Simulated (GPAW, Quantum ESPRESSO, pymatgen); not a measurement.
# Beryllium: relaxed cells against the measured structure

The experiment: a structure determination of Beryllium (Acta Crystallographica, Section B 40 169 1984; from the Crystallography Open Database) gives coordinates of symmetry P6_3/mmc and, in the standard setting, a = 2.2853 Å, c = 3.5842 Å; the temperature isn't stated. Of 2 other database entries left by a screen for date, conditions and known doubts (one for each paper, copies merged, outliers from papers on other subjects dropped), 2 agree within 0.3 % on the edges; their volumes differ by +0.1 to +0.1 %. The database also has entries of this formula in P2_12_12, which weren't examined. The calculations give a static lattice, without the thermal and zero-point expansion that the measured cell holds, so a cell somewhat smaller than measured can be the better one. The base settings aren't converged: a higher cutoff moves the PBE volume by +0.4 %. The base settings aren't converged: a denser mesh moves the PBE edges by up to 0.24 %. How near does each level of theory come, and at what cost?

Calculated with Quantum ESPRESSO 7.5; plane-wave DFT, scalar-relativistic, without spin-orbit coupling; levels PBE, PBEsol, vdW-DF-cx, rVV10, rev-vdW-DF2 and PBE-D3(BJ), program as each step says.

## 1. Set-up

The structure is hexagonal, space group P6_3/mmc (No. 194). The conventional cell has a = 2.285 Å, b = 2.285 Å, c = 3.584 Å, α = 90.00°, β = 90.00°, γ = 120.00°. Nearest to Be lie 12 Be at 2.23 to 2.29 Å.

## 2. PBE, the base run (Quantum ESPRESSO, GBRV 1.5 ultrasoft)

PBE is the base level; it sets the cell against which the other runs are read. The cutoff is 544 eV.

The input, pw.in:

```
&control
  calculation = 'vc-relax'
  pseudo_dir = './'
  outdir = './tmp'
  disk_io = 'none'
  tstress = .true.
  tprnfor = .true.
  forc_conv_thr = 3.89e-04
  etot_conv_thr = 1.0e-4
  nstep = 60
/
&system
  ibrav = 0
  nat = 2
  ntyp = 1
  ecutwfc = 40
  ecutrho = 240
  occupations = 'smearing'
  smearing = 'fd'
  degauss = 0.00367
/
&electrons
  conv_thr = 1.0e-08
  mixing_beta = 0.4
  electron_maxstep = 120
/
&ions
/
&cell
  press_conv_thr = 0.15
/
ATOMIC_SPECIES
  Be 9.012 be_pbe_v1.4.uspp.F.UPF
CELL_PARAMETERS angstrom
  2.28530000 0.00000000 0.00000000
  -1.14265000 1.97912786 0.00000000
  0.00000000 0.00000000 3.58420000
ATOMIC_POSITIONS crystal
  Be 0.33333333 0.66666667 0.25000000
  Be 0.66666667 0.33333333 0.75000000
K_POINTS automatic
  16 16 9 0 0 0
```

Started as:

```sh
> OMP_NUM_THREADS=1 mpirun -n 4 pw.x -nk 4 -in pw.in > pw.x.log
```

The program printed:

```text
Program PWSCF v.7.5 starts

     This program is part of the open-source Quantum ESPRESSO suite
     for quantum simulation of materials; please cite
         "P. Giannozzi et al., J. Phys.:Condens. Matter 21 395502 (2009);
         "P. Giannozzi et al., J. Phys.:Condens. Matter 29 465901 (2017);
         "P. Giannozzi et al., J. Chem. Phys. 152 154105 (2020);
          URL
     in publications or presentations arising from this work. More details at

     Parallel version (MPI & OpenMP), running on       4 processor cores
     Number of MPI processes:                 4
     Threads/MPI process:                     1

     MPI processes distributed on     1 nodes
     50401 MiB available memory on the printing compute node when the environment starts

     Current dimensions of program PWSCF are:
     Max number of different atomic species (ntypx) = 10
     Max number of k-points (npk) =  40000
     Max angular momentum in pseudopotentials (lmaxx) =  4
     Message from routine setup:
     using ibrav=0 with symmetry is DISCOURAGED, use correct ibrav instead

     K-points division:     npool     =       4
     Subspace diagonalization in iterative solution of the eigenvalue problem:
     a serial algorithm will be used

     G-vector sticks info
     --------------------
     sticks:   dense  smooth     PW     G-vecs:    dense   smooth      PW
     Sum         313     199     73                 6861     3741     723

     Using Slab Decomposition

     bravais-lattice index     =            0
     lattice parameter (alat)  =       4.3186  a.u.
     unit-cell volume          =     109.3971 (a.u.)^3
     number of atoms/cell      =            2
     number of atomic types    =            1
     number of electrons       =         8.00
     number of Kohn-Sham states=            8
     kinetic-energy cutoff     =      40.0000  Ry
     charge density cutoff     =     240.0000  Ry
     scf convergence threshold =      1.0E-08
     mixing beta               =       0.4000
     number of iterations used =            8  plain     mixing
     energy convergence thresh.=      1.0E-04
     force convergence thresh. =      3.9E-04
     press convergence thresh. =      1.5E-01
     Exchange-correlation=  SLA  PW   PBX  PBC
                           (   1   4   3   4   0   0   0)
     nstep                     =           60

     celldm(1)=   4.318591  celldm(2)=   0.000000  celldm(3)=   0.000000
     celldm(4)=   0.000000  celldm(5)=   0.000000  celldm(6)=   0.000000

     crystal axes: (cart. coord. in units of alat)
               a(1) = (   1.000000   0.000000   0.000000 )
               a(2) = (  -0.500000   0.866025   0.000000 )
               a(3) = (   0.000000   0.000000   1.568372 )

     reciprocal axes: (cart. coord. in units 2 pi/alat)
               b(1) = (  1.000000  0.577350 -0.000000 )
               b(2) = (  0.000000  1.154701  0.000000 )
               b(3) = (  0.000000 -0.000000  0.637604 )

     PseudoPot. # 1 for Be read from file:
     ./be_pbe_v1.4.uspp.F.UPF
     Pseudo is Ultrasoft, Zval =  4.0
     Generated by new atomic code, or converted to UPF format
     Using radial grid of  769 points,  6 beta functions with:
                l(1) =   0
                l(2) =   0
                l(3) =   0
                l(4) =   1
                l(5) =   1
                l(6) =   2
     Q(r) pseudized with 10 coefficients,  rinner =    1.000   1.000   1.000
                                                       1.000   1.000

     atomic species   valence    mass     pseudopotential
     Be                4.00     9.01200     Be( 1.00)

     24 Sym. Ops., with inversion, found (12 have fractional translation)

   Cartesian axes

     site n.     atom                  positions (alat units)
         1        Be     tau(   1) = (  -0.0000000   0.5773503   0.3920929  )
         2        Be     tau(   2) = (   0.5000000   0.2886751   1.1762788  )

     number of k points=   150  Fermi-Dirac smearing, width (Ry)=  0.0037
     [... k-point list left out ...]

     Dense  grid:     6861 G-vectors     FFT dimensions: (  24,  24,  36)

     Smooth grid:     3741 G-vectors     FFT dimensions: (  18,  18,  30)

     Estimated max dynamical RAM per process >      12.74 MB

     Estimated total dynamical RAM >      45.92 MB

     Initial potential from superposition of free atoms

     starting charge       7.9997, renormalised to       8.0000
     Starting wfcs are   10 randomized atomic wfcs

     total cpu time spent up to now is        0.4 secs

     per-process dynamical memory:    13.1 Mb

     Self-consistent Calculation

     iteration #  1     ecut=    40.00 Ry     beta= 0.40
     Davidson diagonalization with overlap
     ethr =  1.00E-02,  avg # of iterations =  2.4

     Threshold (ethr) on eigenvalues was too large:
     Diagonalizing with lowered threshold

     Davidson diagonalization with overlap
     ethr =  2.76E-05,  avg # of iterations =  3.3

     total cpu time spent up to now is        1.0 secs

     total energy              =     -56.49290425 Ry
     estimated scf accuracy    <       0.00224560 Ry

     iteration #  2     ecut=    40.00 Ry     beta= 0.40
     Davidson diagonalization with overlap
     ethr =  2.81E-05,  avg # of iterations =  1.0

[...]
--------------------
     sticks:   dense  smooth     PW     G-vecs:    dense   smooth      PW
     Sum         301     199     61                 6729     3645     699

     Using Slab Decomposition

     bravais-lattice index     =            0
     lattice parameter (alat)  =       4.3186  a.u.
     unit-cell volume          =     106.8287 (a.u.)^3
     number of atoms/cell      =            2
     number of atomic types    =            1
     number of electrons       =         8.00
     number of Kohn-Sham states=            8
     kinetic-energy cutoff     =      40.0000  Ry
     charge density cutoff     =     240.0000  Ry
     scf convergence threshold =      1.0E-10
     mixing beta               =       0.4000
     number of iterations used =            8  plain     mixing
     press convergence thresh. =      1.5E-01
     Exchange-correlation=  SLA  PW   PBX  PBC
                           (   1   4   3   4   0   0   0)

     celldm(1)=   4.318591  celldm(2)=   0.000000  celldm(3)=   0.000000
     celldm(4)=   0.000000  celldm(5)=   0.000000  celldm(6)=   0.000000

     crystal axes: (cart. coord. in units of alat)
               a(1) = (   0.991662   0.000000  -0.000000 )
               a(2) = (  -0.495831   0.858805   0.000000 )
               a(3) = (  -0.000000   0.000000   1.557412 )

     reciprocal axes: (cart. coord. in units 2 pi/alat)
               b(1) = (  1.008408  0.582205 -0.000000 )
               b(2) = ( -0.000000  1.164409 -0.000000 )
               b(3) = (  0.000000 -0.000000  0.642091 )

     PseudoPot. # 1 for Be read from file:
     ./be_pbe_v1.4.uspp.F.UPF
     Pseudo is Ultrasoft, Zval =  4.0
     Generated by new atomic code, or converted to UPF format
     Using radial grid of  769 points,  6 beta functions with:
                l(1) =   0
                l(2) =   0
                l(3) =   0
                l(4) =   1
                l(5) =   1
                l(6) =   2
     Q(r) pseudized with 10 coefficients,  rinner =    1.000   1.000   1.000
                                                       1.000   1.000

     atomic species   valence    mass     pseudopotential
     Be                4.00     9.01200     Be( 1.00)

     24 Sym. Ops., with inversion, found (12 have fractional translation)

   Cartesian axes

     site n.     atom                  positions (alat units)
         1        Be     tau(   1) = (  -0.0000000   0.5725364   0.3893530  )
         2        Be     tau(   2) = (   0.4958311   0.2862682   1.1680590  )

     number of k points=   150  Fermi-Dirac smearing, width (Ry)=  0.0037
     [... k-point list left out ...]

     Dense  grid:     6729 G-vectors     FFT dimensions: (  24,  24,  36)

     Smooth grid:     3645 G-vectors     FFT dimensions: (  18,  18,  30)

     Estimated max dynamical RAM per process >      12.61 MB

     Estimated total dynamical RAM >      45.50 MB

     Initial potential from superposition of free atoms

     starting charge       7.9997, renormalised to       8.0000
     Starting wfcs are   10 randomized atomic wfcs

[...]
per-process dynamical memory:    17.5 Mb

     Self-consistent Calculation

[...]
c_bands:  1 eigenvalues not converged
[...]
total energy              =     -56.49308606 Ry
[...]
iteration #  2     ecut=    40.00 Ry     beta= 0.40
     Davidson diagonalization with overlap
     ethr =  2.83E-05,  avg # of iterations =  1.0

     total cpu time spent up to now is        6.7 secs

     total energy              =     -56.49296396 Ry
     estimated scf accuracy    <       0.00074861 Ry

     iteration #  3     ecut=    40.00 Ry     beta= 0.40
     Davidson diagonalization with overlap
     ethr =  9.36E-06,  avg # of iterations =  1.0

     total cpu time spent up to now is        6.9 secs

     total energy              =     -56.49297943 Ry
     estimated scf accuracy    <       0.00000051 Ry

     iteration #  4     ecut=    40.00 Ry     beta= 0.40
     Davidson diagonalization with overlap
     ethr =  6.40E-09,  avg # of iterations =  3.1

     total cpu time spent up to now is        7.1 secs

     total energy              =     -56.49298007 Ry
     estimated scf accuracy    <       0.00000001 Ry

     iteration #  5     ecut=    40.00 Ry     beta= 0.40
     Davidson diagonalization with overlap
     ethr =  1.26E-10,  avg # of iterations =  1.2

     total cpu time spent up to now is        7.3 secs

     total energy              =     -56.49298007 Ry
     estimated scf accuracy    <          2.4E-10 Ry

     iteration #  6     ecut=    40.00 Ry     beta= 0.40
     Davidson diagonalization with overlap
     ethr =  3.01E-12,  avg # of iterations =  1.5

     total cpu time spent up to now is        7.5 secs

     End of self-consistent calculation
     [... eigenvalues left out ...]
     the Fermi energy is     8.6880 ev

!    total energy              =     -56.49298007 Ry
     estimated scf accuracy    <          2.3E-11 Ry
     smearing contrib. (-TS)   =      -0.00006608 Ry
     internal energy E=F+TS    =     -56.49291399 Ry

     The total energy is F=E-TS. E is the sum of the following terms:
     one-electron contribution =     -30.96422942 Ry
     hartree contribution      =       9.21118248 Ry
     xc contribution           =     -10.20463158 Ry
     ewald contribution        =     -24.53523546 Ry

     convergence has been achieved in   6 iterations

     Forces acting on atoms (cartesian axes, Ry/au):

     atom    1 type  1   force =    -0.00000000   -0.00000000    0.00000000
     atom    2 type  1   force =     0.00000000    0.00000000   -0.00000000

     Total force =     0.000000     Total SCF correction =     0.000000

     Computing stress (Cartesian axis) and pressure

          total   stress  (Ry/bohr**3)                   (kbar)     P=       -1.30
  -0.00000894  -0.00000000   0.00000000           -1.32       -0.00        0.00
  -0.00000000  -0.00000894   0.00000000           -0.00       -1.32        0.00
   0.00000000   0.00000000  -0.00000854            0.00        0.00       -1.26

     Message from routine punch:
     Nothing written, as per user request (disk_io='none')

     [... timings left out ...]
=------------------------------------------------------------------------------=
   JOB DONE.
=------------------------------------------------------------------------------=
```

It took 8.2 s on 4 MPI ranks of Arm Neoverse V1, shared host; peak memory 0.2 GiB; 32 s of CPU time.

Relaxation path:

```csv
step,energy less that of the first step (eV),largest force (eV/Å),volume (Å³)
1,0.0000,0.0000,16.21
2,-0.0031,0.0000,15.97
3,-0.0036,0.0000,15.83
4,-0.0036,0.0000,15.83
5,-0.0036,0.0000,15.83
6,-0.0023,0.0000,15.83
```

```csv
"conventional cell, symmetrised",before,after,change
a (Å),2.285,2.266,-0.8 %
b (Å),2.285,2.266,-0.8 %
c (Å),3.584,3.559,-0.7 %
volume (Å³/atom),8.11,7.92,-2.3 %
```

Final coordinates:

```xyz
2
Lattice="2.2662 0.0000 0.0000 -1.1331 1.9626 0.0000 0.0000 0.0000 3.5592" Properties=species:S:1:pos:R:3 pbc="T T T"
Be    0.0000    1.3084    0.8898
Be    1.1331    0.6542    2.6694
```

Quantum ESPRESSO ends a cell relaxation with one calculation on a basis chosen anew, whose energy isn't comparable with those of the walk. The program keeps the symmetry of the start, so no distortion to lower symmetry was tested.

Conventional cell: a = 2.2662 Å (-0.83 %), c = 3.5591 Å (-0.70 %); volume 7.915 Å³ an atom.

PBE: volume error -2.3 %.

## 3. PBEsol

PBEsol was built with lattice constants of solids in mind.

Changes to pw.in since step 2:

```diff
@@ -32,3 +32,3 @@
 ATOMIC_SPECIES
-  Be 9.012 be_pbe_v1.4.uspp.F.UPF
+  Be 9.012 be_pbesol_v1.4.uspp.F.UPF
 CELL_PARAMETERS angstrom
```

The program printed:

```text
[banner, memory and clock lines left out]
Program PWSCF v.7.5 starts

          URL

     Message from routine setup:
     using ibrav=0 with symmetry is DISCOURAGED, use correct ibrav instead

     G-vector sticks info

     bravais-lattice index     =            0
     lattice parameter (alat)  =       4.3186  a.u.
     unit-cell volume          =     109.3971 (a.u.)^3
     number of atoms/cell      =            2
[...]
Total force =     0.000000     Total SCF correction =     0.000000

     Computing stress (Cartesian axis) and pressure

          total   stress  (Ry/bohr**3)                   (kbar)     P=       -1.69
[...]
0.00000000  -0.00001188   0.00000000            0.00       -1.75        0.00
   0.00000000   0.00000000  -0.00001079            0.00        0.00       -1.59

     Message from routine punch:
     Nothing written, as per user request (disk_io='none')

     [... timings left out ...]
[key lines of the parts left out:]
!    total energy              =     -56.19863984 Ry
the Fermi energy is     8.7486 ev
convergence has been achieved in   6 iterations
```

It took 8.3 s on 4 MPI ranks; peak memory 0.2 GiB.

Conventional cell: a = 2.2586 Å (-1.17 %), c = 3.5506 Å (-0.94 %); volume 7.843 Å³ an atom.

PBEsol: volume error -3.2 %, against -2.3 % for PBE; the edges move by 0.34 % at most.

## 4. vdW-DF-cx

vdW-DF-cx is a nonlocal functional that holds dispersion in the density itself; it runs on the PBE potentials.

Changes to pw.in since step 3:

```diff
@@ -20,2 +20,3 @@
   degauss = 0.00367
+  input_dft = 'vdw-df-cx'
 /
@@ -32,3 +33,3 @@
 ATOMIC_SPECIES
-  Be 9.012 be_pbesol_v1.4.uspp.F.UPF
+  Be 9.012 be_pbe_v1.4.uspp.F.UPF
 CELL_PARAMETERS angstrom
```

The program printed:

```text
[banner, memory and clock lines left out]
Program PWSCF v.7.5 starts

          URL

     IMPORTANT: XC functional enforced from input :
     Exchange-correlation= VDW-DF-CX
                           (   1   4  27   0   1   0   0)
     Any further DFT definition will be discarded
     Please, verify this is what you really want

     Message from routine setup:
     using ibrav=0 with symmetry is DISCOURAGED, use correct ibrav instead

[...]
0.00000000   0.00000000   0.00000003            0.00        0.00        0.00

     Message from routine punch:
     Nothing written, as per user request (disk_io='none')

     [... timings left out ...]
Note: The following floating-point exceptions are signalling: IEEE_UNDERFLOW_FLAG
Note: The following floating-point exceptions are signalling: IEEE_UNDERFLOW_FLAG
Note: The following floating-point exceptions are signalling: IEEE_UNDERFLOW_FLAG
Note: The following floating-point exceptions are signalling: IEEE_UNDERFLOW_FLAG
[key lines of the parts left out:]
!    total energy              =     -56.42716722 Ry
the Fermi energy is     8.5624 ev
convergence has been achieved in   6 iterations
```

Run time: 22 s. Hardware: 4 MPI ranks; peak memory 0.25 GiB; 86 s of CPU time.

Conventional cell: a = 2.2861 Å (+0.04 %), c = 3.5850 Å (+0.02 %); volume 8.113 Å³ an atom.

vdW-DF-cx: volume error +0.1 %, against -2.3 % for PBE; the edges move by 0.88 % at most.

## 5. PBE, fixed cell

Holding the measured cell shows how hard the functional pushes on it.

Changes to pw.in since step 4:

```diff
@@ -1,3 +1,3 @@
 &control
-  calculation = 'vc-relax'
+  calculation = 'relax'
   pseudo_dir = './'
@@ -20,3 +20,2 @@
   degauss = 0.00367
-  input_dft = 'vdw-df-cx'
 /
@@ -28,5 +27,2 @@
 &ions
-/
-&cell
-  press_conv_thr = 0.15
 /
```

The program printed:

```text
[banner, memory and clock lines left out]
Program PWSCF v.7.5 starts

          URL

     Message from routine setup:
     using ibrav=0 with symmetry is DISCOURAGED, use correct ibrav instead

     G-vector sticks info

     bravais-lattice index     =            0
     lattice parameter (alat)  =       4.3186  a.u.
     unit-cell volume          =     109.3971 (a.u.)^3
     number of atoms/cell      =            2
[...]
bfgs converged in   1 scf cycles and   0 bfgs steps
     (criteria: energy <  1.0E-04 Ry, force <  3.9E-04 Ry/Bohr)

     End of BFGS Geometry Optimization

     Final energy             =     -56.4928121546 Ry
Begin final coordinates

ATOMIC_POSITIONS (crystal)
Be               0.3333333300        0.6666666700        0.2500000000
Be               0.6666666700        0.3333333300        0.7500000000
End final coordinates

     Message from routine punch:
     Nothing written, as per user request (disk_io='none')

     [... timings left out ...]
[key lines of the parts left out:]
!    total energy              =     -56.49281215 Ry
the Fermi energy is     8.4620 ev
convergence has been achieved in   4 iterations
```

Run time: 2.2 s. Hardware: 4 MPI ranks; peak memory 0.19 GiB; 8.5 s of CPU time.

Fixed cell: the pressure is -2.9 GPa, so this level wants a smaller cell.

(Part 1 of 2 ends here.)

[Logs are printed without paths, hosts, clocks, repeated set-up lines and the standing remarks that a program may print on its own settings, such as how far it seeks lower states.]

[Hosts, paths, dates, database ids (printed as entryN), source tags and the programs' standing remarks are cut or masked in the printed files.]

[Quantum ESPRESSO's closing line is left out.]
